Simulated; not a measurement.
## Cost against accuracy in the optics of MgI2 (model structure)

Aim: to see which settings the spectrum of MgI2 (model structure) depends on, and what each costs. The structure is a model built here, which may or may not match a known phase.

Method: DFT, PBE, plane-wave PAW, default files, scalar-relativistic, independent-particle optical response without local fields.

In doubt: masses and optical values from hybrid runs of this build are listed as unsure, which bears on optical spectra.

## 1. The starting structure

The cell holds 3 atoms: 2 I and 1 Mg. Cell: a = 4.323 Å, b = 4.323 Å, c = 30.600 Å, α = 90.0°, β = 90.0°, γ = 60.0°. All Cd replaced by Mg in a single layer of CdI2. Vacuum lies along c. The height across the vacuum is the one that the program set for its solve, not the one typed.

As a file:

```cif
data_structure
_symmetry_space_group_name_H-M 'P 1'
_symmetry_Int_Tables_number 1
_cell_length_a 4.3231
_cell_length_b 4.3231
_cell_length_c 30.6005
_cell_angle_alpha 90.000
_cell_angle_beta 90.000
_cell_angle_gamma 60.000
_cell_volume 495.27
loop_
_atom_site_label
_atom_site_type_symbol
_atom_site_fract_x
_atom_site_fract_y
_atom_site_fract_z
_atom_site_occupancy
I1 I 0.66667 0.66667 0.26179 1
I2 I 0.33333 0.33333 0.37291 1
Mg3 Mg 0.00000 0.00000 0.31735 1
```

## 2. Relaxation

Spectra hang on bond lengths, so the cell is first brought to its minimum.

This step: DFT, PBE, plane-wave PAW, default files, scalar-relativistic, relaxation.

Input file input.yaml:

```yaml
crystal:
  lattice:
    - [4.32305862, 0.0, 0.0]
    - [2.16152931, 3.74387859, 0.0]
    - [0.0, 0.0, 19.42214369]
  atoms:
    - { symbol: I, position: [0.66666667, 0.66666667, 0.41246465] }
    - { symbol: I, position: [0.33333333, 0.33333333, 0.58753535] }
    - { symbol: Mg, position: [0.0, 0.0, 0.49998571] }
  periodic: [true, true, false]
kpoints:
  mp_grid: { grid: [7, 7, 1] }
scf:
  occupations: { method: fermi_dirac, width: 0.05 }
hamiltonian:
  xc: pbe
  pseudopotentials: { kind: paw }
output:
  forces: true
  stress: true
relax:
  f_tol: 0.02
  max_steps: 50
  cell: {}
```

The run is started by

```sh
$ dft run input.yaml --threads 4 --pin off --max-ram 8192MiB --backend cpu --events-out ev --progress --plain --runs-dir out
```

Numbers of over 12 decimals in the logs are rounded to 6 here.

What it wrote:

```text
[...]
F+E_penalty+E_count = -16952.81538458 eV   max|allowed force component| = 1.910e-3 eV/Å   (the final SCF, on the basis selected at the relaxed cell)
  cell:  # Å, volume = 467.6599 Å³
    - [4.200834, 0.0, 0]
    - [2.100417, 3.638029, 0]
    - [0, 0, 30.600497]
  atoms:
    - { symbol: I, position: [0.666667, 0.666667, 0.262592] }
    - { symbol: I, position: [0.333333, 0.333333, 0.372102] }
    - { symbol: Mg, position: [0, 0, 0.317347] }
[key lines of the parts left out:]
SCF converged after 6 iterations
Free energy (F): -16952.815385 eV
Fermi energy:    -4.600146 eV
P = ½ c Tr σ = 0.0384 N/m
```

Run time: 3.4 s. Hardware: 4 threads of AMD EPYC 9R45, shared host; peak memory 0.83 GiB; 12 s of CPU time.

With the open boundary the program solves in a cell lengthened to 30.6 Å along the normal; volumes below are of that cell.

Step by step:

| step | energy less that of the first step (eV) | largest force component (eV/Å) | volume (Å³) |
| --- | --- | --- | --- |
| 1 | 0.0000 | 0.2832 | 495.27 |
| 2 | -0.0292 | 0.1019 | 487.85 |
| 3 | -0.0403 | 0.0330 | 479.83 |
| 4 | -0.0454 | 0.0020 | 467.66 |
| 5* | -0.0449 | 0.0019 | 467.66 |

Relaxation steps marked * repeat the geometry before them on a plane-wave basis chosen anew for their cell, so energy and pressure can jump there.

Forces are held to the 12 operations that the run works with; a distortion that breaks them can't arise in this run.

| cell as run | before | after | change |
| --- | --- | --- | --- |
| a (Å) | 4.323 | 4.201 | -2.8 % |
| b (Å) | 4.323 | 4.201 | -2.8 % |

The atoms that moved most (Å, along periodic axes as changes of fractional coordinates times the final cell, across vacuum about the mean position):

| atom | dx | dy | dz | length |
| --- | --- | --- | --- | --- |
| I1 | 0.000 | 0.000 | 0.025 | 0.025 |
| I2 | 0.000 | 0.000 | -0.025 | 0.025 |

Final coordinates:

```
I Mg
1.0
     4.20083    0.00000    0.00000
     2.10042    3.63803    0.00000
     0.00000    0.00000   30.60050
I Mg
2 1
Direct
  0.66667 0.66667 0.26259
  0.33333 0.33333 0.37210
  0.00000 0.00000 0.31735
```

The relaxation ends with a largest force component of 0.0019 eV/Å.

## 3. Spectrum

With the density converged, the vertical transitions are summed over the zone.

This step: DFT, PBE, plane-wave PAW, default files, scalar-relativistic, independent-particle optical response without local fields.

Input file input.yaml:

```yaml
crystal:
  lattice:
    - [4.2008339643, 0.0, 0.0]
    - [2.1004169821, 3.6380289301, 0.0]
    - [0.0, 0.0, 18.35]
  atoms:
    - { symbol: I, position: [0.6666666667, 0.6666666667, 0.4086909954] }
    - { symbol: I, position: [0.3333333333, 0.3333333333, 0.5913090046] }
    - { symbol: Mg, position: [0.0, 0.0, 0.5] }
kpoints:
  mp_grid: { grid: [7, 7, 1] }
scf:
  occupations: { method: fixed }
hamiltonian:
  xc: pbe
  pseudopotentials: { kind: paw }
output:
  optics:
    e_range: [0, 20]
    de: 0.05
    sigma: 0.1
    nscf_kmesh: { grid: [15, 15, 1] }
    bands: { spectra_wanted_up_to: 20 }
```

What it wrote:

```text
[...]
Crystal: 3 atoms, lattice volume = 280.439 Å³
Basis set: ecut = 420 eV, 5407 PW (Γ)
Bands: 27, of which v1, the nominal top of the filled ones, is band 22 counted from 1 (21 counted from 0)
[...]
k-points: 8 of 49
[...]
SCF 1 converged in 9 iterations: F = -16952.815398 eV  dr2 = 3.42e-12
[...]
SCF converged after 9 iterations
Free energy (F): -16952.815398 eV
[...]
Fermi energy:    -2.354255 eV
[...]
(head of the table of spectra)
# eps_inf(xx yy zz) = 2.450543 2.450543 2.269811
# eps_inf_bands = all
# eps_inf_summed_bands(xx yy zz) = 2.435479 2.435479 2.254905
# eps_inf_completed(xx yy zz) = 2.450543 2.450543 2.269811
# k_sum = mesh_cells
# eps2_relative_error = 0.0008
# eps_inf_relative_error = 0.0042
# f_sum_n_eff(xx yy zz) = 26.745275 26.745275 26.837742 of n_electrons = 44.000000
# f_sum_n_eff_momentum_only(xx yy zz) = 15.415515 15.415515 15.373394
# n_bands = 106
# n_bands_set_by = photon_energy
# valid_up_to_ev = 26.766303
# evaluated_top_ev = 103.850000
# all_electron_strengths = true
# band_completion = completed
# lanczos_steps = 4
# wanted_up_to_ev = 20.000000
# change_inside_cells = 0.0002 (estimated)
```

It took 13 s on 4 threads; peak memory 1.4 GiB; 48 s of CPU time.

Read-outs, printed or worked out from the files:

| Item | Value |
| --- | --- |
| static polarisability along x | 2.118 Å |
| onset (0.5 % absorbance, or the direct gap if higher) | 3.995 eV |
| strongest absorbance peak | 7.278 eV |
| peak absorbance | 21.80 % |
| least direct gap on the mesh | 3.995 eV |
| bands summed | 106 |
| spectra valid up to | 26.77 eV |
| program's estimate of the k-sum error in Im epsilon | 0.08 % |
| electrons in the f-sum | 26.75 |

The absorbance of the free sheet, E ∥ x or y has structure finer than the step of the table below, so its rows give means over 1 eV, whole bins alone (the curve runs from 0 to 20 eV). Peaks (eV: height): 5.2: 16.4, 5.9: 19.3, 7.3: 21.7, 8.0: 17.7.

Absorbance of the free sheet, E ∥ x or y against photon energy; means over each step:

| photon energy (eV) | absorbance of the free sheet, E ∥ x or y (%) |
| --- | --- |
| 3 | 0 |
| 4 | 1.41 |
| 5 | 10.2 |
| 6 | 14.6 |
| 7 | 17.7 |
| 8 | 14.7 |
| 9 | 7.70 |
| 10 | 6.73 |
| 11 | 5.58 |
| 12 | 3.54 |
| 13 | 3.29 |
| 14 | 2.49 |
| 15 | 2.91 |
| 16 | 2.23 |
| 17 | 2.22 |
| 18 | 1.94 |
| 19 | 1.59 |

## 4. PBE on a coarse mesh, 6×6×1

To tell the functional's effect from that of the sum over k, the base functional is repeated as a sum at the points of a coarse mesh.

input.yaml, the sections that differ from step 3:

```yaml
kpoints:
  mp_grid: { grid: [4, 4, 1] }
scf:
  occupations: { method: fixed }
  n_extra_bands: 16
output:
  optics:
    e_range: [0, 20]
    de: 0.05
    sigma: 0.15
    nscf_kmesh: { grid: [6, 6, 1] }
    kdotp_interpolation: "off"
    bands: scf
# crystal, hamiltonian: as in step 3
```

What it wrote:

```text
[...]
Crystal: 3 atoms, lattice volume = 280.439 Å³
Basis set: ecut = 420 eV, 5407 PW (Γ)
Bands: 38, of which v1, the nominal top of the filled ones, is band 22 counted from 1 (21 counted from 0)
[...]
k-points: 4 of 16
[...]
SCF 1 converged in 9 iterations: F = -16952.794177 eV  dr2 = 4.69e-12
[...]
SCF converged after 9 iterations
Free energy (F): -16952.794177 eV
[...]
Fermi energy:    -2.347394 eV
[...]
(head of the table of spectra)
# eps_inf(xx yy zz) = 2.393330 2.393330 2.185862
# eps_inf_bands = summed_by_request
# eps_inf_summed_bands(xx yy zz) = 2.393330 2.393330 2.185862
# k_sum = mesh_points (output.optics.kdotp_interpolation: off)
# eps_inf_relative_error = 0.0234
# f_sum_n_eff(xx yy zz) = 14.414075 14.414075 14.178767 of n_electrons = 44.000000
# f_sum_n_eff_momentum_only(xx yy zz) = 12.247345 12.247345 12.003676
# n_bands = 38
# valid_up_to_ev = 10.575193
# loss_band_truncation_warned_of = loss_summed_bands_xx loss_summed_bands_yy loss_summed_bands_zz
# evaluated_top_ev = 88.200000
# all_electron_strengths = true
```

It took 1.3 s on 4 threads; peak memory 0.55 GiB; 4 s of CPU time.

Numbers from this step:

```
static polarisability along x : 2.035 Å
least direct gap on the mesh  : 3.991 eV
bands summed                  : 38
spectra valid up to           : 10.58 eV
electrons in the f-sum        : 14.41
```

The sum runs over mesh points 0.29 Å⁻¹ apart with no interpolation, so peaks are partly noise of the mesh and static values carry its error.

The runs together. The absorbance of the free sheet by photon energy; read off at these points:

| photon energy (eV) | base run (%) | PBE on a coarse mesh, 6×6×1 (%) |
| --- | --- | --- |
| 3.0 | 0 | 0 |
| 4.0 | 1.49 | 4.47 |
| 5.0 | 12.1 | 16.2 |
| 5.2 | 15.6 | 15.1 |
| 6.0 | 18.2 | 21.2 |
| 7.0 | 17.3 | 16.7 |
| 7.3 | 21.7 | 23.6 |
| 8.0 | 17.4 | 22.0 |
| 9.0 | 7.26 | 5.50 |
| 10.0 | 6.86 | 5.21 |
| 10.2 | 7.47 | 4.00 |
| 11.0 | 5.04 | - |
| 12.0 | 3.46 | - |
| 13.0 | 3.43 | - |
| 14.0 | 2.43 | - |
| 15.0 | 3.41 | - |
| 16.0 | 2.22 | - |
| 17.0 | 2.33 | - |
| 18.0 | 1.86 | - |
| 19.0 | 1.66 | - |
| 20.0 | 1.40 | - |

The static polarisability goes from 2.12 to 2.03 Å and the least direct gap stays at 3.99 eV, in 11 % of the base run's time. The lines are 0.15 eV wide here and 0.1 eV there, which moves peaks by itself.

## 5. Hybrid HSE06

With a share of exact exchange the empty bands move up; the electron-hole attraction is still left out at this level.

This step: DFT, HSE06, plane-wave PAW, default files, scalar-relativistic, independent-particle optical response without local fields.

input.yaml, as its differences from that of step 4:

```diff
@@ -15,3 +15,3 @@
 hamiltonian:
-  xc: pbe
+  xc: hse06
   pseudopotentials: { kind: paw }
@@ -23,3 +23,2 @@
     nscf_kmesh: { grid: [6, 6, 1] }
-    kdotp_interpolation: "off"
     bands: scf
```

What it wrote:

```text
[...]
Crystal: 3 atoms, lattice volume = 280.439 Å³
Basis set: ecut = 420 eV, 5407 PW (Γ)
Bands: 38, of which v1, the nominal top of the filled ones, is band 22 counted from 1 (21 counted from 0)
[...]
k-points: 4 of 16
[...]
SCF 4 converged in 3 iterations: F = -16962.693192 eV  dr2 = 5.83e-12
[...]
Free energy (F): -16962.693192 eV
[...]
Fermi energy:    -3.021842 eV
[...]
(head of the table of spectra)
# eps_inf(xx yy zz) = 2.109684 2.109684 1.972395
# eps_inf_bands = summed_by_request
# eps_inf_summed_bands(xx yy zz) = 2.109684 2.109684 1.972395
# k_sum = mesh_points (a hybrid's exchange is known at the k-points alone)
# f_sum_n_eff(xx yy zz) = 15.642679 15.642679 15.397439 of n_electrons = 44.000000
# f_sum_n_eff_momentum_only(xx yy zz) = 10.682596 10.682596 10.490147
# n_bands = 38
# valid_up_to_ev = 8.914140
[...]
# evaluated_top_ev = 94.150000
# all_electron_strengths = true
```

Run time: 1.7 min. Hardware: 4 threads; peak memory 2 GiB; 6.1 min of CPU time.

This step gave:

```
static polarisability along x : 1.620 Å
least direct gap on the mesh  : 5.013 eV
spectra valid up to           : 8.914 eV
electrons in the f-sum        : 15.64
```

The sum runs over mesh points 0.29 Å⁻¹ apart with no interpolation, so peaks are partly noise of the mesh and static values carry its error.

The runs together. Table of absorbance of the free sheet by photon energy; read off at these points:

| photon energy (eV) | yardstick (%) | hybrid HSE06 (%) |
| --- | --- | --- |
| 3.500 | 9.0e-5 | 0 |
| 3.750 | 0.329 | 0 |
| 4.000 | 4.47 | 0 |
| 4.250 | 0.281 | 0 |
| 4.500 | 1.09 | 3.4e-5 |
| 4.750 | 10.7 | 0.199 |
| 5.000 | 16.2 | 4.35 |
| 5.100 | 18.6 | 3.24 |
| 5.250 | 11.8 | 0.427 |
| 5.500 | 9.59 | 0.478 |
| 5.750 | 14.0 | 9.64 |
| 5.950 | 22.5 | 11.1 |
| 6.000 | 21.2 | 13.4 |
| 6.250 | 8.06 | 16.3 |
| 6.500 | 11.5 | 9.56 |
| 6.750 | 16.7 | 14.2 |
| 6.900 | 18.0 | 19.2 |
| 7.000 | 16.7 | 20.0 |
| 7.250 | 22.6 | 10.9 |
| 7.300 | 23.6 | 9.36 |
| 7.500 | 17.1 | 13.6 |
| 7.750 | 14.0 | 13.3 |
| 8.000 | 22.0 | 18.5 |
| 8.250 | 13.1 | 24.4 |
| 8.350 | 10.6 | 26.3 |
| 8.500 | 10.2 | 19.2 |
| 8.750 | 10.4 | 12.5 |
| 9.000 | 5.50 | - |
| 9.250 | 5.81 | - |
| 9.500 | 7.12 | - |
| 9.750 | 6.75 | - |
| 10.000 | 5.21 | - |
| 10.250 | 4.59 | - |
| 10.500 | 5.83 | - |

Against “PBE on a coarse mesh, 6×6×1”: The static polarisability goes from 2.03 to 1.62 Å and the least direct gap goes from 3.99 to 5.01 eV, at 77 times that run's time.

## 6. Sum at the mesh points, 13×13×1

Without k·p interpolation the sum runs over the mesh points alone, as most programs do it; it is cheaper and noisier.

This step: DFT, PBE, plane-wave PAW, default files, scalar-relativistic, independent-particle optical response without local fields.

input.yaml, as its differences from that of step 5:

```diff
@@ -10,8 +10,7 @@
 kpoints:
-  mp_grid: { grid: [4, 4, 1] }
+  mp_grid: { grid: [7, 7, 1] }
 scf:
   occupations: { method: fixed }
-  n_extra_bands: 16
 hamiltonian:
-  xc: hse06
+  xc: pbe
   pseudopotentials: { kind: paw }
@@ -21,4 +20,5 @@
     de: 0.05
-    sigma: 0.15
-    nscf_kmesh: { grid: [6, 6, 1] }
-    bands: scf
+    sigma: 0.1
+    nscf_kmesh: { grid: [13, 13, 1] }
+    kdotp_interpolation: "off"
+    bands: { spectra_wanted_up_to: 20 }
```

What it wrote:

```text
[...]
Crystal: 3 atoms, lattice volume = 280.439 Å³
Basis set: ecut = 420 eV, 5407 PW (Γ)
Bands: 27, of which v1, the nominal top of the filled ones, is band 22 counted from 1 (21 counted from 0)
[...]
k-points: 8 of 49
[...]
SCF 1 converged in 9 iterations: F = -16952.815398 eV  dr2 = 3.42e-12
[...]
SCF converged after 9 iterations
Free energy (F): -16952.815398 eV
[...]
Fermi energy:    -2.354255 eV
[...]
(head of the table of spectra)
# eps_inf(xx yy zz) = 2.450507 2.450507 2.269749
# eps_inf_bands = all
# eps_inf_summed_bands(xx yy zz) = 2.435459 2.435459 2.254862
# eps_inf_completed(xx yy zz) = 2.450507 2.450507 2.269749
# k_sum = mesh_points (output.optics.kdotp_interpolation: off)
# eps_inf_relative_error = 0.0011
# f_sum_n_eff(xx yy zz) = 26.738333 26.738333 26.836078 of n_electrons = 44.000000
# f_sum_n_eff_momentum_only(xx yy zz) = 15.415867 15.415867 15.372407
# n_bands = 106
# n_bands_set_by = photon_energy
# valid_up_to_ev = 26.767876
# evaluated_top_ev = 103.550000
# all_electron_strengths = true
# band_completion = completed
# lanczos_steps = 5
# wanted_up_to_ev = 20.000000
```

The job ended after 5.7 s (4 threads; peak memory 0.9 GiB).

This step gave:

```
static polarisability along x : 2.118 Å
least direct gap on the mesh  : 3.995 eV
bands summed                  : 106
spectra valid up to           : 26.77 eV
electrons in the f-sum        : 26.74
```

The sum runs over mesh points 0.13 Å⁻¹ apart with no interpolation, so peaks are partly noise of the mesh and static values carry its error.

(Part 1 of 2 ends here.)

[Logs are printed without paths, hosts, clocks, repeated set-up lines and the standing remarks that a program may print on its own settings, such as how far it seeks lower states.]

[Hosts, paths, dates, database ids (printed as entryN), source tags and the programs' standing remarks are cut or masked in the printed files.]
